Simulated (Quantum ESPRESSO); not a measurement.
**BP (F-43m): potentials for phonons**

Wanted: the same phonon run on BP (F-43m) at several levels.

Calculated with Quantum ESPRESSO 7.5; DFT LDA, scalar-relativistic, plane waves, PseudoDojo norm-conserving pseudopotentials.

**Measured values to reproduce.**

“Thermal expansion coefficients of high thermal conducting BAs and BP materials” (2019, arxiv:1906.04101) reports for BP, zinc blende, by single-crystal XRD (Mo K-alpha) (metal-flux-grown single crystal, 100 K): lattice constant a (cubic a at 100 K) 4.5383 ± 0.0008 Å.

For BP, zinc blende (synthetic BP; powder or crystal not specified, 300 K), “Boron phosphide under pressure: in situ study by Raman scattering and X-ray diffraction” (2015, arxiv:1505.05714) gives, by Raman scattering, 514.5 nm, backscattering: Raman mode (TO at Gamma (T2), ambient spectrum) 794 cm⁻¹ [very weak band; the pressure fit in the same paper quotes about 797 cm-1].

Most raw output is cut from this account.

## Step 1: The structure

Symmetry: F-43m, No. 216, cubic system. The conventional cell has a = 4.538 Å, b = 4.538 Å, c = 4.538 Å, α = 90.00°, β = 90.00°, γ = 90.00°. B has 4 P at 1.97 Å nearest. Nearest to P lie 4 B at 1.97 Å. Farther neighbours are not listed.

## Step 2: A probe with smearing

Before anything dear is run, a loose run with smearing shows whether this is a metal and how far the cell is from rest.

probe.in

```
 &control
    calculation='scf',
    prefix='x',
    outdir='./tmp',
    pseudo_dir='./pseudo',
    tprnfor=.true.,
    tstress=.true.,
    verbosity='high',
 /
 &system
    ibrav=0,
    nat=2,
    ntyp=2,
    ecutwfc=68.0,
    occupations='smearing',
    smearing='gaussian',
    degauss=0.01,
 /
 &electrons
    conv_thr=1.0d-07,
    mixing_beta=0.7,
    electron_maxstep=100,
 /
ATOMIC_SPECIES
 B      10.8100  B.upf
 P      30.9738  P.upf
CELL_PARAMETERS angstrom
     0.000000000    2.269000000    2.269000000
     2.269000000    0.000000000    2.269000000
     2.269000000    2.269000000    0.000000000
ATOMIC_POSITIONS crystal
 B      0.000000000   0.000000000   0.000000000
 P      0.250000000   0.250000000   0.250000000
K_POINTS automatic
 6 6 6 0 0 0
```

On the command line:

```bash
$ OMP_NUM_THREADS=1 mpirun -n 4 pw.x -nk 4 -in probe.in > probe.out
```

Run time: 1.7 s. Hardware: 4 MPI ranks of Intel Xeon 6975P-C (Granite Rapids), shared host; 5.7 s of CPU time.

Read from the output:

| Property | Result |
| --- | --- |
| volume per atom | 11.68 Å³ |
| pressure | -5.582 GPa |
| gap on the k-mesh | 1.314 eV |

A gap of 1.3 eV opens on this mesh, so the crystal is taken as an insulator; the start stands at -5.6 GPa.

## Step 3: Relaxation

The harmonic expansion starts where the forces on the atoms vanish, and stress shifts the frequencies, so cell and atoms are relaxed with tight thresholds.

relax.in

```
 &control
    calculation='vc-relax',
    prefix='x',
    outdir='./tmp',
    pseudo_dir='./pseudo',
    tprnfor=.true.,
    tstress=.true.,
    forc_conv_thr=2.0d-05,
    etot_conv_thr=1.0d-07,
    nstep=40,
 /
 &system
    ibrav=0,
    nat=2,
    ntyp=2,
    ecutwfc=68.0,
    occupations='fixed',
    nbnd=6,
 /
 &electrons
    conv_thr=1.0d-11,
    mixing_beta=0.7,
    electron_maxstep=100,
 /
 &ions
 /
 &cell
    press_conv_thr=0.2,
 /
ATOMIC_SPECIES
 B      10.8100  B.upf
 P      30.9738  P.upf
CELL_PARAMETERS angstrom
     0.000000000    2.269000000    2.269000000
     2.269000000    0.000000000    2.269000000
     2.269000000    2.269000000    0.000000000
ATOMIC_POSITIONS crystal
 B      0.000000000   0.000000000   0.000000000
 P      0.250000000   0.250000000   0.250000000
K_POINTS automatic
 8 8 8 0 0 0
```

On the command line:

```bash
$ OMP_NUM_THREADS=1 mpirun -n 4 pw.x -nk 4 -in relax.in > relax.out
```

The job ended after 5.1 s (4 MPI ranks).

Relaxation path:

```csv
step,energy less that of the first step (eV),largest force (eV/Å),pressure (GPa),volume (Å³)
1,0.0000,0.0000,-5.69,23.36
2,-0.0141,0.0000,-0.93,22.69
3,-0.0145,0.0000,0.04,22.57
4,-0.0145,0.0000,0.00,22.57
5,-0.0137,0.0000,-0.03,22.57
```

```csv
"conventional cell, symmetrised",before,after,change
a (Å),4.538,4.486,-1.1 %
b (Å),4.538,4.486,-1.1 %
c (Å),4.538,4.486,-1.1 %
volume (Å³/atom),11.68,11.29,-3.4 %
```

Final coordinates:

```
B P
1.0
     0.00000    2.24306    2.24306
     2.24306    0.00000    2.24306
     2.24306    2.24306    0.00000
B P
1 1
Direct
  0.00000 0.00000 0.00000
  0.25000 0.25000 0.25000
```

The last row of the table of steps is pw.x's closing run on a basis chosen anew for the final cell, so its energy can jump.

Numbers from this step:

```yaml
volume_per_atom: 11.29 Å³
pressure: -0.033 GPa
gap_on_the_k_mesh: 1.195 eV
```

The volume changes by -3.4 % from the cell with which this run began.

## Step 4: Ground state

Perturbation theory inherits every error of the wavefunctions, so the threshold is set near the limit of the arithmetic. With a gap, occupations are fixed, which also allows the response to an electric field.

scf.in

```
 &control
    calculation='scf',
    prefix='x',
    outdir='./tmp',
    pseudo_dir='./pseudo',
    tprnfor=.true.,
    tstress=.true.,
 /
 &system
    ibrav=0,
    nat=2,
    ntyp=2,
    ecutwfc=68.0,
    occupations='fixed',
    nbnd=6,
 /
 &electrons
    conv_thr=1.0d-12,
    mixing_beta=0.7,
    electron_maxstep=100,
 /
ATOMIC_SPECIES
 B      10.8100  B.upf
 P      30.9738  P.upf
CELL_PARAMETERS angstrom
     0.000000000    2.243060552    2.243060552
     2.243060552    0.000000000    2.243060552
     2.243060552    2.243060552    0.000000000
ATOMIC_POSITIONS crystal
 B      0.000000000   0.000000000   0.000000000
 P      0.250000000   0.250000000   0.250000000
K_POINTS automatic
 8 8 8 0 0 0
```

On the command line:

```bash
$ OMP_NUM_THREADS=1 mpirun -n 4 pw.x -nk 4 -in scf.in > scf.out
```

The job ended after 2.2 s (4 MPI ranks).

The cell stands at -0.033 GPa, close enough for phonons.

## Step 5: Linear response at Γ

At q = 0 one unit cell holds all displacements; symmetry groups them into irreducible representations that are solved one by one. The response to a field gives ε∞ and the Born charges, which polar modes need.

ph.in

```
phonons
 &inputph
    prefix='x',
    outdir='./tmp',
    fildyn='g.dyn',
    tr2_ph=1.0d-18,
    epsil=.true.,
 /
0.000000000000 0.000000000000 0.000000000000
```

On the command line:

```bash
$ OMP_NUM_THREADS=1 mpirun -n 4 ph.x -nk 4 -in ph.in > ph.out
```

Wall time 11 s (4 MPI ranks).

This step gave:

| Item | Value |
| --- | --- |
| miss of the charge sum rule | 0.07315 e |
| largest acoustic frequency at the zone centre before the sum rule | -0.38 cm⁻¹ |
| highest optical zone-centre mode (no LO-TO term) | 822.1 cm⁻¹ |
| lowest optical zone-centre mode | 822.1 cm⁻¹ |
| mean high-frequency dielectric constant | 9.461 |
| largest Born charge in size (third of the trace) | 0.6788 e |

Born charge (rows field, columns displacement), before the sum rule (e), principal values of the symmetric part by kind of site:

```csv
atom,atoms with these values,low,middle,high,mean
B1,1,-0.6788,-0.6788,-0.6788,-0.6788
P2,1,0.6057,0.6057,0.6057,0.6057
```

In full for P2:

```
0.6057 0.0000 0.0000
0.0000 0.6057 0.0000
0.0000 0.0000 0.6057
```

High-frequency dielectric tensor:

```
9.46 0.00 0.00
0.00 9.46 0.00
0.00 0.00 9.46
```

The acoustic modes at Γ come out as far as 0.4 cm⁻¹ from zero, where they should vanish, a small numerical error; the Born charges miss their sum rule by 0.073 e, too much: mesh or cutoff is short for the field response.

## Step 6: Zone-centre analysis

A rigid shift of the crystal must cost nothing, but grids and finite bases break this; the acoustic sum rule is imposed before the matrix is diagonalised again. With Born charges the intensities follow, and the static dielectric tensor.

dynmat.in

```
 &input
    fildyn='g.dyn',
    asr='simple',
    fileig='dynmat.eig',
    lperm=.true.,
 /
```

On the command line:

```bash
$ dynmat.x -in dynmat.in > dynmat.out
```

It took 0.73 s on 1 thread.

This step gave:

```yaml
mean_static_dielectric_constant: 9.627
```

Unit eigenvectors of the mass-weighted matrix after the sum rule; no LO-TO term. The modes at Γ (shares of kinetic energy by element, %):

```csv
mode,frequency (cm⁻¹),symmetry,B %,P %
1,0.0,acoustic,26,74
2,0.0,acoustic,26,74
3,0.0,acoustic,26,74
4,822.1,T2,74,26
5,822.1,T2,74,26
6,822.1,T2,74,26
```

Displacements in mode 5 (822.1 cm⁻¹), the largest set to 1:
```
B1   0.00  0.00  1.00
P2   0.00  0.00 -0.35
```

Degenerate modes summed, no LO-TO term. Infrared lines, with heights relative to the strongest:

```csv
position (cm⁻¹),lines merged,label,"IR intensity, relative"
822,3,T2,100
```

Static dielectric tensor (ions relaxed, fixed cell):

```
9.63 0.00 0.00
0.00 9.63 0.00
0.00 0.00 9.63
```

The rule moves no optical mode by more than 0.1 cm⁻¹.

## Step 7: Modes along a direction of q (1 0 0)

A longitudinal polar mode sets up a macroscopic field that stiffens it; the term hangs on the direction from which q goes to zero.

dynmat.in

```
 &input
    fildyn='g.dyn',
    asr='simple',
    fileig='dynmat.eig',
    q(1)=1.0,
    q(2)=0.0,
    q(3)=0.0,
 /
```

On the command line:

```bash
$ dynmat.x -in dynmat.in > dynmat.out
```

Run time: 0.72 s. Hardware: 1 thread.

This step gave:

- highest mode moved by the LO-TO term: 829.2 cm⁻¹

Zone-centre frequencies as printed; negative means imaginary. Modes:

```csv
mode,frequency (cm⁻¹)
1,0
2,0
3,0
4,822.1
5,822.1
6,829.2
```

The field moves one mode, from 822 to 829 cm⁻¹; the others stay.

## Step 8: Relaxing the cell and atoms, LDA, GBRV ultrasoft

Each level has its own equilibrium cell, and frequencies belong to that cell.

The potential files change with the level, under the same file names as before.

This step: DFT LDA, scalar-relativistic, plane waves, GBRV ultrasoft pseudopotentials (Quantum ESPRESSO 7.5).

Edit relax.in of step 3 so:

```diff
@@ -15,3 +15,4 @@
     ntyp=2,
-    ecutwfc=68.0,
+    ecutwfc=40.0,
+    ecutrho=240.0,
     occupations='fixed',
@@ -33,5 +34,5 @@
 CELL_PARAMETERS angstrom
-     0.000000000    2.269000000    2.269000000
-     2.269000000    0.000000000    2.269000000
-     2.269000000    2.269000000    0.000000000
+     0.000000000    2.243060552    2.243060552
+     2.243060552    0.000000000    2.243060552
+     2.243060552    2.243060552    0.000000000
 ATOMIC_POSITIONS crystal
@@ -40,2 +41,2 @@
 K_POINTS automatic
- 8 8 8 0 0 0
+ 10 10 10 0 0 0
```

On the command line:

```bash
$ OMP_NUM_THREADS=1 mpirun -n 4 pw.x -nk 4 -in relax.in > relax.out
```

Run time: 4.9 s. Hardware: 4 MPI ranks; 19 s of CPU time.

Step by step:

```csv
step,energy less that of the first step (eV),largest force (eV/Å),pressure (GPa),volume (Å³)
1,0.0000,0.0000,0.83,22.57
2,-0.0003,0.0000,0.08,22.67
3,-0.0003,0.0000,0.00,22.68
4,-0.0003,0.0000,0.00,22.68
5,-0.0003,0.0000,0.00,22.68
```

```csv
"conventional cell, symmetrised",before,after,change
a (Å),4.486,4.493,+0.2 %
b (Å),4.486,4.493,+0.2 %
c (Å),4.486,4.493,+0.2 %
volume (Å³/atom),11.29,11.34,+0.5 %
```

The relaxed structure:

```
CELL_PARAMETERS angstrom
0.00000 2.24658 2.24658
2.24658 0.00000 2.24658
2.24658 2.24658 0.00000
ATOMIC_POSITIONS crystal
B 0.00000 0.00000 0.00000
P 0.25000 0.25000 0.25000
```

Numbers from this step:

```yaml
volume_per_atom: 11.34 Å³
pressure: 0.002 GPa
gap_on_the_k_mesh: 1.150 eV
```

The volume changes by +0.5 % from the cell with which this run began.

## Step 9: Self-consistent run for the response, LDA, GBRV ultrasoft

Edit scf.in of step 4 so:

```diff
@@ -12,3 +12,4 @@
     ntyp=2,
-    ecutwfc=68.0,
+    ecutwfc=40.0,
+    ecutrho=240.0,
     occupations='fixed',
@@ -25,5 +26,5 @@
 CELL_PARAMETERS angstrom
-     0.000000000    2.243060552    2.243060552
-     2.243060552    0.000000000    2.243060552
-     2.243060552    2.243060552    0.000000000
+     0.000000000    2.246577533    2.246577533
+     2.246577533    0.000000000    2.246577533
+     2.246577533    2.246577533    0.000000000
 ATOMIC_POSITIONS crystal
```

On the command line:

```bash
$ OMP_NUM_THREADS=1 mpirun -n 4 pw.x -nk 4 -in scf.in > scf.out
```

It took 2.3 s on 4 MPI ranks; 7.9 s of CPU time.

This step gave:

| Quantity | Value |
| --- | --- |
| pressure | 0.019 GPa |
| gap on the k-mesh | 1.183 eV |

## Step 10: Zone-centre response, LDA, GBRV ultrasoft

It starts from a fresh copy of the ground state of step 9.

ph.in is that of step 5.

On the command line:

```bash
$ OMP_NUM_THREADS=1 mpirun -n 4 ph.x -nk 4 -in ph.in > ph.out
```

It took 8.6 s on 4 MPI ranks; 33 s of CPU time.

This step gave:

```
miss of the charge sum rule                                       : 0.07220 e
largest acoustic frequency at the zone centre before the sum rule : -5.21 cm⁻¹
highest optical zone-centre mode (no LO-TO term)                  : 820.8 cm⁻¹
lowest optical zone-centre mode                                   : 820.8 cm⁻¹
mean high-frequency dielectric constant                           : 9.520
largest Born charge in size (third of the trace)                  : 0.6599 e
```

Born charge (rows field, columns displacement), before the sum rule (e), principal values of the symmetric part by kind of site:

```csv
atom,atoms with these values,low,middle,high,mean
B1,1,-0.6599,-0.6599,-0.6599,-0.6599
P2,1,0.5877,0.5877,0.5877,0.5877
```

In full for B1:

```
-0.6599  0.0000  0.0000
 0.0000 -0.6599  0.0000
 0.0000  0.0000 -0.6599
```

The acoustic modes at Γ come out as far as 5.2 cm⁻¹ from zero, where they should vanish, a small numerical error; the Born charges miss their sum rule by 0.072 e, too much: mesh or cutoff is short for the field response.

## Step 11: Modes with the sum rule, LDA, GBRV ultrasoft

dynmat.in

```
 &input
    fildyn='g.dyn',
    asr='simple',
    fileig='dynmat.eig',
    lperm=.true.,
 /
```

On the command line:

```bash
$ dynmat.x -in dynmat.in > dynmat.out
```

The job ended after 0.69 s (1 thread).

This step gave:

| Quantity | Value |
| --- | --- |
| mean static dielectric constant | 9.676 |

Unit eigenvectors of the mass-weighted matrix after the sum rule; no LO-TO term. The modes at Γ (shares of kinetic energy by element, %):

```csv
mode,frequency (cm⁻¹),symmetry,B %,P %
1,0.0,acoustic,26,74
2,0.0,acoustic,26,74
3,0.0,acoustic,26,74
4,820.8,T2,74,26
5,820.8,T2,74,26
6,820.8,T2,74,26
```

With LDA and GBRV ultrasoft the highest optical mode lies at 821 cm⁻¹, -0.2 % from the first level, in a cell 0.5 % larger.

## Step 12: Modes along a direction of q (0 0 1)

dynmat.in

```
 &input
    fildyn='g.dyn',
    asr='simple',
    fileig='dynmat.eig',
    q(1)=0.0,
    q(2)=0.0,
    q(3)=1.0,
 /
```

On the command line:

```bash
$ dynmat.x -in dynmat.in > dynmat.out
```

Elapsed: 0.69 s, on 1 thread.

Read from the output:

- highest mode moved by the LO-TO term: 827.5 cm⁻¹

Zone-centre frequencies as printed; negative means imaginary. Modes:

```csv
mode,frequency (cm⁻¹)
1,0
2,0
3,0
4,820.8
5,820.8
6,827.5
```

The field moves one mode, from 821 to 828 cm⁻¹; the others stay.

## Step 13: All levels side by side

Simple sum rule. Levels:

```csv
functional,potentials,ecutwfc (Ry),k mesh,volume (Å³/atom),pressure (GPa),gap (eV),optical mode 1 (cm⁻¹),optical mode 2 (cm⁻¹),optical mode 3 (cm⁻¹),mean ε∞,CPU time (s)
LDA,PseudoDojo norm-conserving,68,8x8x8,11.29,-0.03,1.195,822.1,822.1,822.1,9.461,49.7
LDA,GBRV ultrasoft,40,8x8x8,11.34,0.02,1.183,820.8,820.8,820.8,9.52,41.2
```

## Step 14: What came out

| Item | Value |
| --- | --- |
| space group after relaxation | F-43m |
| volume per atom | 11.3 Å³ |
| gap on the k-mesh | 1.20 eV |
| highest optical zone-centre mode (no LO-TO term) | 822.1 cm⁻¹ |
| highest mode moved by the LO-TO term (probably not converged in the k mesh) | 829.2 cm⁻¹ |
| mean high-frequency dielectric constant (probably not converged in the k mesh) | 9.46 |
| largest Born charge in size (third of the trace) (probably not converged in the k mesh) | 0.679 e |
| mean static dielectric constant (probably not converged in the k mesh) | 9.63 |
| imaginary optical modes at the zone centre, first level (no q mesh in this session) | none |
| highest listed optical mode, LDA with PseudoDojo NC | 822.1 cm⁻¹ |
| highest listed optical mode, LDA with GBRV ultrasoft | 820.8 cm⁻¹ |

Counted from their means, the levels span 0.5 % in volume and 0.2 % in the highest listed mode, with one functional throughout. Left out of this account: PBE with PseudoDojo NC, since it is gradient-corrected and no frozen-mode check or second program bears its response out. What is said of the levels holds for those shown. At the LDA level the optical modes of BP (F-43m) at the zone centre (no LO-TO term) lie at 822 cm⁻¹. Along the directions run, the highest mode that the macroscopic field moves lies at 829 cm⁻¹. Lattice motion raises the mean dielectric constant from 9.461 to 9.627. The Born charges miss their sum rule by 0.073 e, a sign that the k mesh or the cutoff is short for the field response. ε∞, the Born charges and what follows from them are probably not converged in the k mesh. The Lyddane-Sachs-Teller relation holds: (ωLO/ωTO)² is 1.02 and ε₀/ε∞ is 1.02. These are harmonic frequencies at zero temperature: anharmonic shifts and linewidths and thermal expansion are left out. The relaxation ran at 68 Ry, under the 76 Ry recommended for these files; the stress of so short a basis can leave the cell about one per cent too small. The LDA runs differ in the fit of the correlation energy, Perdew-Zunger in some and Perdew-Wang in others.

Calculation against experiment:

| quantity | measured | LDA PseudoDojo norm-conserving, Quantum ESPRESSO | LDA GBRV ultrasoft, Quantum ESPRESSO |
| --- | --- | --- | --- |
| lattice constant a (Å) | 4.5383 | 4.486 (-1.1 %) | 4.493 (-1.0 %) |
| Raman mode, TO at Gamma (T2), ambient … (cm⁻¹) | 794 | 822 (+3.5 %) | 821 (+3.4 %) |

Measured values from arxiv:1906.04101 (2019) and arxiv:1505.05714 (2015).

How well it matches: The lattice constant a is off by -1.1 % at LDA PseudoDojo norm-conserving, Quantum ESPRESSO: fair agreement. The Raman mode is off by +3.5 % at LDA PseudoDojo norm-conserving, Quantum ESPRESSO: fair agreement. The grades are ours: good and fair within 0.7 and 1.5 % for the lattice constant a and 3 and 7 % for the Raman mode. For lattice constants and Raman mode the calculation has a static lattice, without zero-point motion or thermal expansion (measured at up to 300 K). Limits of convergence are named above.

[Host names and launcher messages were left out of these logs when they were recorded.]

[Logs are printed without paths, hosts, clocks, repeated set-up lines and the standing remarks that a program may print on its own settings, such as how far it seeks lower states.]

[Hosts, paths, dates, database ids (printed as entryN), source tags and the programs' standing remarks are cut or masked in the printed files.]
